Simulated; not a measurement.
## How well the gap of Bi2WO6 (Aea2) can be computed

Wanted: the gap of Bi2WO6 (Aea2) by functionals, hybrids and G0W0, carried to the basis limit, with what remains uncertain.

Calculated with an electronic-structure code; density functionals, hybrids, G0W0, plane waves, PAW.

### 1. Starting point

The structure is orthorhombic, space group Aea2 (No. 41). The conventional cell has a = 5.487 Å, b = 16.553 Å, c = 5.493 Å, α = 90.00°, β = 90.00°, γ = 90.00°. Nearest to Bi lie 6 O at 2.19 to 2.53 Å. Nearest to W lie 6 O at 1.81 to 2.15 Å. Nearest to O lie 1 W at 1.88 Å and 2 Bi at 2.45 to 2.49 Å. O has 2 W at 1.81 to 2.15 Å nearest. Nearest to O lie 4 Bi at 2.19 to 2.53 Å. Farther neighbours and most contacts between anions are not listed.

The cell and positions are those that the Materials Project relaxed with its own functionals (PBE, PBE+U or r2SCAN), kept fixed. Spin-orbit coupling is left out unless a step names it. The default PAW set here is soft_2. Its files were made with PBE.

### 2. r2SCAN bands

The cheap functional maps the bands first; the places of the edges decide which points the dearer methods must see.

This step: DFT, r2SCAN, plane waves, PAW.

Input file input.yaml:

```yaml
crystal:
  lattice:
    - [5.48711112, 0.0, 0.0]
    - [0.0, 8.27625207, 2.74669485]
    - [0.0, -8.27625207, 2.74669485]
  atoms:
    - { symbol: Bi, position: [0.02362751, 0.71236433, 0.36571111] }
    - { symbol: Bi, position: [0.97637249, 0.36571111, 0.71236433] }
    - { symbol: Bi, position: [0.47637249, 0.21236433, 0.86571111] }
    - { symbol: Bi, position: [0.52362751, 0.86571111, 0.21236433] }
    - { symbol: W, position: [0.5, 0.50632939, 0.50632939] }
    - { symbol: W, position: [0.0, 0.00632939, 0.00632939] }
    - { symbol: O, position: [0.41903716, 0.54321996, 0.32793925] }
    - { symbol: O, position: [0.58096284, 0.32793925, 0.54321996] }
    - { symbol: O, position: [0.08096284, 0.04321996, 0.82793925] }
    - { symbol: O, position: [0.91903716, 0.82793925, 0.04321996] }
    - { symbol: O, position: [0.24442723, 0.19598959, 0.23919303] }
    - { symbol: O, position: [0.75557277, 0.23919303, 0.19598959] }
    - { symbol: O, position: [0.7622444, 0.00908548, 0.51016787] }
    - { symbol: O, position: [0.2377556, 0.51016787, 0.00908548] }
    - { symbol: O, position: [0.7377556, 0.50908548, 0.01016787] }
    - { symbol: O, position: [0.2622444, 0.01016787, 0.50908548] }
    - { symbol: O, position: [0.74442723, 0.73919303, 0.69598959] }
    - { symbol: O, position: [0.25557277, 0.69598959, 0.73919303] }
kpoints:
  mp_grid: { grid: [4, 4, 4] }
  band_path:
    path:
      - [[0.0, 0.0, 0.0], [0.0, 0.5, -0.5], [0.0, 0.27753553, -0.72246447]]
      - [[0.0, -0.27753553, -0.27753553], [0.0, 0.0, 0.0], [-0.5, 0.0, 0.0], [-0.5, -0.27753553, -0.27753553]]
      - [[-0.5, 0.27753553, -0.72246447], [-0.5, 0.5, -0.5], [0.0, 0.5, -0.5]]
      - [[0.0, 0.0, 0.0], [0.0, 0.0, -0.5], [-0.5, 0.0, -0.5], [-0.5, 0.0, 0.0], [-0.5, 0.5, -0.5]]
    npoints: 10
hamiltonian:
  xc: r2scan
scf:
  occupations: { method: fermi_dirac, width: 0.02 }
  n_extra_bands: 10
output:
  eigenvalues: true
```

The run is started by

```bash
$ dft run input.yaml --threads 32 --pin off --max-ram 129024MiB --backend cuda --events-out ev --progress --plain --runs-dir out --devices 1 --max-vram 157GiB  # rebuilt from the run's record
```

Numbers of over 12 decimals in the logs are rounded to 6 here.

Log:

```text
scf.n_extra_bands = 10 over 80 filled bands (N_el = 160.0): the run solves 90 bands
GPUs: using 1 of 1 available (devices: 1).
Engine: dft, aarch64-unknown-linux-gnu
Pseudopotentials: kind: paw
Pseudopotential: Bi, paw, valence charge 15, recommended cutoff 500 eV (meta_gga), Bi.paw
Pseudopotential: W, paw, valence charge 14, recommended cutoff 500 eV (meta_gga), W.paw
Pseudopotential: O, paw, valence charge 6, recommended cutoff 500 eV (meta_gga), O.paw
Functional definition: r2SCAN
  parameter k0 = 0.174
  parameter k1 = 0.065
  parameter a1 = 4.9479
  exchange = r2scan_x(k0 = k0, k1 = k1, a1 = a1)
  correlation = r2scan_c
device memory: the entry about to start is reckoned to put 17.3 GiB on a device that reports 182.5 GiB free (of which the cap on the GPU budget leaves the run 157.0 GiB)
GPU FFT provider: cuFFT
GPU libraries: cuBLAS 13.8.1, cuFFT 12.4.0, cuSOLVER 12.3.2
GPU matrix products: emulated (plane waves: as basis.precision tells), large ones in fixed point in workspaces of 1.00 GiB
Crystal: 18 atoms, lattice volume = 249.470 Å³
Basis set: ecut = 500 eV, 6301 PW (Γ), exchange–correlation on 180×256×256 points (64 copies of the dense FFT grid, shifted against one another)
Bands: 90, of which v1, the nominal top of the filled ones, is band 80 counted from 1 (79 counted from 0)
Symmetry: 4 space group operations
Space group: Aea2 (ITA 41), of the structure as read, at distance tolerance 6.3e-5 Å
k-points: 21 of 64 (time reversal used)
Non-local potential: Bi, projectors of the file, l = 0: 2, l = 1: 2, l = 2: 2, l = 3: 2
Non-local potential: W, projectors of the file, l = 0: 3, l = 1: 2, l = 2: 2, l = 3: 1
Non-local potential: O, projectors of the file, l = 0: 2, l = 1: 2, l = 2: 1
PAW form: soft (Blöchl's): semilocal exchange-correlation on the pseudo side does not see the compensation charge
PAW frozen core: Bi, regenerated for the run's functional (the file was generated under x = pbe(κ = 0.804, μ = 0.219515), c = pbe(β = 0.066725))
PAW frozen core: W, regenerated for the run's functional (the file was generated under x = pbe(κ = 0.804, μ = 0.219515), c = pbe(β = 0.066725))
PAW frozen core: O, regenerated for the run's functional (the file was generated under x = pbe(κ = 0.804, μ = 0.219515), c = pbe(β = 0.066725))
PAW one-centre angular grid: Bi, 590 points (default); XC on 160 Gauss nodes
PAW one-centre angular grid: W, 590 points (default); XC on 160 Gauss nodes
PAW one-centre angular grid: O, 302 points (default); XC on 160 Gauss nodes
Initial density: superposition of atomic densities (neutral atoms: chi_scale 0, normalization atom), corrected by the library's trained network
Initial wavefunctions: pseudopotential atomic-orbital guess
GPU buffer pool allocated for 184320 grid points (all kernels)
GPU transforms: local potential and band sums: pruned to the plane-wave sphere, on 45×64×64
Functional: x = r2scan, c = r2scan; τ floored in thin density (d = 2e-4 eV/Å³)
SCF iter   1: F=—  HF=-77263.532713 eV  |F-HF|=—  |Δ(HF+E_count)|=         —  Δρ=1.07e-2  dr2=3.07e-1  dr2_τ=9.55e-1  ethr=1.77e-3  ⟨swp⟩=6.0  Hψ=7088  notcnv=0  defer=2
preconditioner: auto → Resta (q_TF=auto, 2.534 Å⁻¹)  ε∞=4.3  [insulator: Δε(μ)=2.395 eV  Ē_g=15.583 eV  σ=0.020 eV  W_gap=1.00  n_scr=64 (ndim 8)  ℏωp=28.2 eV  f_vac=0.024  D(μ)=0.00/eV (n_scr^D=0)  ε∞_Penn≈4.3]
SCF iter   2: F=—  HF=-77263.783694 eV  |F-HF|=—  |Δ(HF+E_count)|=   2.51e-1  Δρ=5.81e-3  dr2=3.86e-2  dr2_τ=1.86e-2  ethr=1.92e-4  ⟨swp⟩=3.0  Hψ=3530  notcnv=0  defer=69
SCF iter   3: F=—  HF=-77263.786000 eV  |F-HF|=—  |Δ(HF+E_count)|=   2.31e-3  Δρ=2.91e-3  dr2=1.33e-2  dr2_τ=1.04e-3  ethr=2.42e-5  ⟨swp⟩=2.0  Hψ=2718  notcnv=0  defer=69
SCF iter   4: F=—  HF=-77263.786798 eV  |F-HF|=—  |Δ(HF+E_count)|=   7.98e-4  Δρ=8.24e-4  dr2=1.39e-3  dr2_τ=2.52e-4  ethr=8.30e-6  ⟨swp⟩=2.2  Hψ=3128  notcnv=0  defer=69
SCF iter   5: F=—  HF=-77263.786936 eV  |F-HF|=—  |Δ(HF+E_count)|=   1.38e-4  Δρ=2.47e-4  dr2=9.77e-5  dr2_τ=1.29e-5  ethr=8.70e-7  ⟨swp⟩=2.0  Hψ=2847  notcnv=0  defer=69
SCF iter   6: F=—  HF=-77263.786543 eV  |F-HF|=—  |Δ(HF+E_count)|=   3.93e-4  Δρ=9.42e-5  dr2=2.28e-5  dr2_τ=1.88e-6  ethr=6.11e-8  ⟨swp⟩=2.0  Hψ=2833  notcnv=0  defer=69
SCF iter   7: F=—  HF=-77263.786542 eV  |F-HF|=—  |Δ(HF+E_count)|=   6.65e-7  Δρ=2.86e-5  dr2=2.02e-6  dr2_τ=1.96e-7  ethr=1.43e-8  ⟨swp⟩=2.0  Hψ=2895  notcnv=0  defer=69
SCF iter   8: F=—  HF=-77263.786542 eV  |F-HF|=—  |Δ(HF+E_count)|=   5.97e-8  Δρ=1.24e-5  dr2=3.70e-7  dr2_τ=4.64e-8  ethr=1.26e-9  ⟨swp⟩=2.0  Hψ=2891  notcnv=0  defer=69
SCF iter   9: F=-77263.786542 eV  HF=-77263.786542 eV  |F-HF|=7.04e-9  |Δ(HF+E_count)|=   4.66e-9  Δρ=3.49e-6  dr2=3.32e-8  dr2_τ=1.12e-9  ethr=6.25e-11  ⟨swp⟩=8.8  Hψ=5019  notcnv=0
SCF 1 converged in 9 iterations: F = -77263.786542 eV  dr2 = 3.32e-8
[...]
concurrent solve slots: 29 of 32 are kept, ahead of what memory takes: no pass of the eigensolver takes more rounds on 29
device memory: the entry about to start is reckoned to put 14.2 GiB on a device that reports 182.5 GiB free (of which the cap on the GPU budget leaves the run 157.0 GiB)
NSCF: frozen V_eff on 114 k-points
SCF converged after 9 iterations
Free energy (F): -77263.786542 eV
Harris-Foulkes:  -77263.786542 eV  (|F-HF|=7.04e-9)
Internal energy: -77263.786542 eV  (E = F + TS)
E sigma→0 (E₀):  -77263.786542 eV
Fermi energy:    10.379814 eV
--- Per-component energies (eV) ---
  E_band       = -912.336880
  E_kinetic    = 4207.340615
  E_local      = -11758.979106  (includes V_loc(G=0)·N_el)
  E_nonlocal   = 2831.031989
  E_hartree    = 3980.076300
  E_xc         = -1942.482567
  E_vxc        = -2410.873834  (∫ρ·V_xc dr)
  E_paw        = -61858.395240  (= ΣΔE_a)
  E_vpaw       = -1891.072371  (= ΣTr[D̂ρ^β])
  E_aug_tail   = 0.011604  (compensation charges beyond the density's cutoff)
  E_vtau       = 150.044357  (kinetic-family band-sum trace: ∫τ·v_τ [+ j·A + Jᵃ·Aᵃ] dr)
  E_ewald      = -12724.333137
  E_core_change = 1.943000  (= ΣΔE_core)
  E_smearing   = -0.000000  (= −TS)
  E_closure    = -0.000000  (closes the sum)
  Σ components = -77263.786542   (vs F -77263.786542, Δ=0.00e0)
--- Band table (eV; the first three rows and the last of 21) ---
  k-point 0: bands = [... 76 lower, 8.5817, 8.6963, 8.7625, 9.0805, 11.5299, 12.7617, 12.8409, 13.0804, ... 6 higher]
  k-point 1: bands = [... 76 lower, 8.6024, 8.7085, 8.7436, 9.0780, 11.9022, 12.7966, 13.1039, 13.3358, ... 6 higher]
  k-point 2: bands = [... 76 lower, 8.6881, 8.6881, 8.9424, 8.9424, 12.7558, 12.7558, 13.0283, 13.0283, ... 6 higher]
  k-point 20: bands = [... 76 lower, 8.4713, 8.4713, 8.9728, 8.9728, 12.4691, 12.4691, 12.9125, 12.9125, ... 6 higher]
```

Wall time 3 s (1 × NVIDIA GB200 with 32 threads of Arm Neoverse V2, shared host); peak memory 1.7 GiB.

This step gave:

```
filled bands         : 80
gap                  : 2.260 eV
valence top at       : Y
conduction bottom at : Y
least direct gap     : 2.260 eV
```

The gap is direct, at (0.000, 0.500, -0.500).

Electronic bands along the path, in eV, zero at the top of the highest nominally filled band:

```csv
point,band 77,band 78,band 79,band 80,band 81,band 82,band 83,band 84
Γ,-0.67,-0.56,-0.49,-0.18,2.27,3.51,3.59,3.82
halfway,-0.67,-0.57,-0.52,-0.07,2.27,3.47,3.48,3.79
Y,-0.67,-0.57,-0.48,0.00,2.26,3.35,3.43,3.76
halfway,-0.85,-0.57,-0.50,-0.04,2.59,3.38,3.65,3.88
F0,-0.58,-0.50,-0.48,-0.20,3.36,3.42,3.84,3.85
jump to Δ0,-0.58,-0.50,-0.48,-0.20,3.36,3.42,3.84,3.85
halfway,-0.64,-0.53,-0.50,-0.23,2.72,3.59,3.87,4.11
Γ,-0.67,-0.56,-0.49,-0.18,2.27,3.51,3.59,3.82
halfway,-0.61,-0.61,-0.39,-0.28,2.51,3.51,3.92,4.15
Z,-0.59,-0.59,-0.36,-0.36,3.35,3.35,3.93,3.93
halfway,-0.34,-0.34,-0.28,-0.28,3.50,3.50,3.87,3.87
B0,-0.36,-0.36,-0.15,-0.15,3.49,3.49,3.98,3.98
jump to G0,-0.36,-0.36,-0.15,-0.15,3.49,3.49,3.98,3.98
halfway,-0.58,-0.58,-0.22,-0.22,3.38,3.38,3.74,3.74
T,-0.78,-0.78,-0.28,-0.28,3.21,3.21,3.66,3.66
halfway,-0.76,-0.75,-0.45,-0.05,2.45,3.33,3.54,3.84
Y,-0.67,-0.57,-0.48,0.00,2.26,3.35,3.43,3.76
jump to Γ,-0.67,-0.56,-0.49,-0.18,2.27,3.51,3.59,3.82
halfway,-0.65,-0.55,-0.51,-0.18,2.65,3.54,3.85,4.08
S,-0.57,-0.57,-0.31,-0.31,3.50,3.50,3.77,3.77
halfway,-0.40,-0.40,-0.24,-0.24,3.50,3.50,3.86,3.86
R,-0.26,-0.26,-0.21,-0.21,3.50,3.50,4.01,4.01
halfway,-0.41,-0.37,-0.28,-0.27,3.48,3.48,3.83,3.85
Z,-0.59,-0.59,-0.36,-0.36,3.35,3.35,3.93,3.93
halfway,-0.70,-0.70,-0.32,-0.32,3.29,3.29,3.75,3.75
T,-0.78,-0.78,-0.28,-0.28,3.21,3.21,3.66,3.66
```

### 3. r2SCAN+SOC

Spin-orbit coupling can split or shift the edges; a non-collinear run measures by how much.

This step: DFT, r2SCAN with spin-orbit coupling, plane waves, PAW.

input.yaml, the sections that differ from step 2:

```yaml
kpoints:
  mp_grid: { grid: [4, 4, 4] }
  band_path:
    path:
      - [0.0, 0.0, 0.0]
      - [0.0, 0.5, -0.5]
      - [0.0, 0.27753553, -0.72246447]
      - [0.0, -0.27753553, -0.27753553]
      - [-0.5, 0.0, 0.0]
      - [-0.5, -0.27753553, -0.27753553]
      - [-0.5, 0.27753553, -0.72246447]
      - [-0.5, 0.5, -0.5]
    npoints: 1
scf:
  occupations: { method: fixed }
  n_extra_bands: 20
magnetization:
  noncollinear: true
  spin_orbit: true
# crystal, hamiltonian, output: as in step 2
```

Log:

```text
[...]
GPUs: using 1 of 1 available (devices: 1).
[...]
non-collinear run that drives no moment, with spin-orbit: no starting moment large enough to seed its density (crystal.atoms[].spin), no starting occupations that ask for one, no magnetisation constraint and no magnetic field, so the semilocal B_xc is pinned to zero
[...]
Crystal: 18 atoms, lattice volume = 249.470 Å³
[...]
SCF iter   3: F=—  HF=-77078.328026 eV  |F-HF|=—  |Δ(HF+E_count)|=   7.68e-1  Δρ=2.31e-2  dr2=9.26e-1  dr2_τ=1.83e-2  dr2_m=0.00e0 (ungated)  ethr=3.10e-3  |M|=0.00e0 ∫|m|=0.00e0 μB  |m|>n=0.0e0 m-floor=0.0e0 τ_xc=0.0e0  β_m=0.58  ⟨swp⟩=4.1  Hψ=9528  notcnv=0  defer=326
[...]
SCF 1 converged in 11 iterations: F = -77078.394006 eV  dr2 = 2.84e-8
[...]
SCF converged after 11 iterations
[...]
```

Elapsed: 4.9 s, on 1 × NVIDIA GB200 with 32 threads; peak memory 2.1 GiB.

Numbers from this step:

```
gap                  : 2.287 eV
valence top at       : Y
conduction bottom at : Y
least direct gap     : 2.287 eV
```

The gap stands +0.03 eV against r2SCAN.

### 4. HSE06

The screened hybrid is the usual rung above semilocal functionals: a quarter of exact exchange, cut off beyond a few ångström.

This step: DFT, HSE06, plane waves, PAW.

Changes to input.yaml since step 3:

```diff
@@ -38,9 +38,6 @@
 hamiltonian:
-  xc: r2scan
+  xc: hse06
 scf:
   occupations: { method: fixed }
-  n_extra_bands: 20
-magnetization:
-  noncollinear: true
-  spin_orbit: true
+  n_extra_bands: 10
 output:
```

Log:

```text
[...]
GPUs: using 1 of 1 available (devices: 1).
[...]
davidson cushion auto → on  (no smearing: the cushion is to keep the highest requested band from converging to the state above it; pin scf.eigensolver.cushion to override)
[...]
Crystal: 18 atoms, lattice volume = 249.470 Å³
Basis set: ecut = 420 eV, 4893 PW (Γ)
Bands: 90, of which v1, the nominal top of the filled ones, is band 80 counted from 1 (79 counted from 0)
[...]
Stability not checked: this state was not tested for a lower state beside it, because the functional holds exact exchange (a hybrid, or Hartree-Fock), whose exchange loop this test does not read (fock_operator; see scf.lower_state_search)
Free energy (F): -77178.348746 eV
Frozen-core exchange: fock
[...]
Internal energy: -77178.348746 eV  (E = F + TS)
E sigma→0 (E₀):  -77178.348746 eV
Fermi energy:    8.722859 eV
[...]
--- Band table (eV; the first three rows and the last of 21) ---
[...]
```

Run time: 22 s. Hardware: 1 × NVIDIA GB200 with 32 threads; peak memory 3.1 GiB.

This step gave:

```yaml
gap: 3.035 eV
valence_top_at: Y
conduction_bottom_at: Y
least_direct_gap: 3.035 eV
```

The gap stands +0.77 eV against r2SCAN.

### 5. HSE06+SOC

This step: DFT, HSE06 with spin-orbit coupling, plane waves, PAW.

Changes to input.yaml since step 4:

```diff
@@ -41,3 +41,6 @@
   occupations: { method: fixed }
-  n_extra_bands: 10
+  n_extra_bands: 20
+magnetization:
+  noncollinear: true
+  spin_orbit: true
 output:
```

Log:

```text
[...]
GPUs: using 1 of 1 available (devices: 1).
[...]
Crystal: 18 atoms, lattice volume = 249.470 Å³
Basis set: ecut = 420 eV, 4893 PW (Γ)
Bands: 180, of which v1, the nominal top of the filled ones, is band 160 counted from 1 (159 counted from 0)
Symmetry: 4 space group operations + 4 with time reversal
[...]
k-points: 21 of 64 (time reversal used)
Projection manifold: j_resolved (fully-relativistic pseudo-atomic orbitals)
[...]
SCF iter   8: F=-77380.923391 eV  HF=-77380.923481 eV  |F-HF|=9.04e-5  |Δ(HF+E_count)|=   3.61e-4  Δρ=3.21e-4  dr2=2.13e-4  dr2_m=0.00e0 (ungated)  ethr=2.94e-6  |M|=0.00e0 ∫|m|=0.00e0 μB  |m|>n=0.0e0 m-floor=0.0e0 τ_xc=0.0e0  ⟨swp⟩=3.0  Hψ=8816  notcnv=0
[...]
hybrid outer 1: dexx = +9.194e-2 eV, tail = 3.78e-4 eV
[...]
SCF 3 converged in 6 iterations: F = -77238.500575 eV  dr2 = 6.25e-9
[...]
```

The job ended after 83 s (1 × NVIDIA GB200 with 32 threads; peak memory 9.5 GiB; 21 min of CPU time).

This step gave:

```yaml
gap: 3.067 eV
valence_top_at: Y
conduction_bottom_at: Y
least_direct_gap: 3.067 eV
```

The gap stands +0.03 eV against HSE06.

### 6. G0W0, 4×4×4 mesh, 744 empty bands, screening to 120 eV, hard PAW files

G0W0 replaces the xc potential by the self-energy, built once from these orbitals. Only a window of levels is corrected, while the sums run over the empty bands that the input names. This step takes hard PAW files.

This step: G0W0 on r2SCAN, plane waves, PAW.

Changes to input.yaml since step 5:

```diff
@@ -26,22 +26,12 @@
   mp_grid: { grid: [4, 4, 4] }
-  band_path:
-    path:
-      - [0.0, 0.0, 0.0]
-      - [0.0, 0.5, -0.5]
-      - [0.0, 0.27753553, -0.72246447]
-      - [0.0, -0.27753553, -0.27753553]
-      - [-0.5, 0.0, 0.0]
-      - [-0.5, -0.27753553, -0.27753553]
-      - [-0.5, 0.27753553, -0.72246447]
-      - [-0.5, 0.5, -0.5]
-    npoints: 1
 hamiltonian:
-  xc: hse06
+  xc: r2scan
+  pseudopotentials: { kind: paw, source: dft }
 scf:
   occupations: { method: fixed }
-  n_extra_bands: 20
-magnetization:
-  noncollinear: true
-  spin_orbit: true
-output:
-  eigenvalues: true
+gw:
+  n_empty_bands: 744
+  ecut_chi: 120.0
+  qp_bands: [v4, c4]
+  qp_kpoints: band_edges
+  screening: { model: contour_deformation }
```

Log:

```text
GPUs: using 1 of 1 available (devices: 1).
[...]
Crystal: 18 atoms, lattice volume = 249.470 Å³
Basis set: ecut = 1050 eV, 19293 PW (Γ), exchange–correlation on 288×432×432 points (64 copies of the dense FFT grid, shifted against one another)
Bands: 132, of which v1, the nominal top of the filled ones, is band 110 counted from 1 (109 counted from 0)
Symmetry: 4 space group operations
[...]
k-points: 21 of 64 (time reversal used)
[...]
14   112     14.0380   -15.7580    -4.4086   -21.0903  0.7761    14.9734    14.9616  root
    14   113     14.6164   -16.0341    -4.2938   -21.2700  0.7754    15.5708    15.5585  root
[...]
20   111     13.9005   -14.6602    -4.1861   -19.6569  0.7882    14.7189    14.7110  root
    20   112     13.9005   -14.6602    -4.1861   -19.6569  0.7882    14.7189    14.7110  root
    20   113     14.3453   -14.8003    -4.3052   -19.9345  0.7852    15.1831    15.1743  root
    20   114     14.3453   -14.8003    -4.3052   -19.9345  0.7852    15.1831    15.1743  root
[key lines of the parts left out:]
SCF converged after 12 iterations
```

Elapsed: 3.9 min, on 1 × NVIDIA GB200 with 32 threads; peak memory 20 GiB.

Numbers from this step:

| Item | Value |
| --- | --- |
| bands summed | 854 |
| RPA ε∞ on this mesh (eigenvalues) | 5.258, 5.428, 5.465 |
| plane waves in the screening matrix | 759 |
| G0W0 gap on the mesh | 3.204 eV |
| k of the valence top | 0, -0.5, -0.5 |
| k of the conduction bottom | 0, -0.5, -0.5 |
| starting gap on the mesh | 2.269 eV |
| least direct G0W0 gap on the computed points | 3.204 eV |

The gap on the mesh goes from 2.27 eV to 3.20 eV, a correction of +0.93 eV. Between the two edge states, bare exchange in place of the xc potential would open the gap by 8.55 eV, and correlation takes back 7.62 eV.

(Part 1 of 2 ends here.)

[Paths, hosts, dates, memory and timing lines, banners, echoed tables and standing remarks are left out of the program output.]

[Logs are printed without paths, hosts, clocks, repeated set-up lines and the standing remarks that a program may print on its own settings, such as how far it seeks lower states.]

[Runs of the session that timed out or met a known fault of the program may be left out.]

[Cells called generated may have been cut or substituted from an entry of the Crystallography Open Database or the Materials Project.]

[Hosts, paths, dates, database ids (printed as entryN), source tags and the programs' standing remarks are cut or masked in the printed files.]
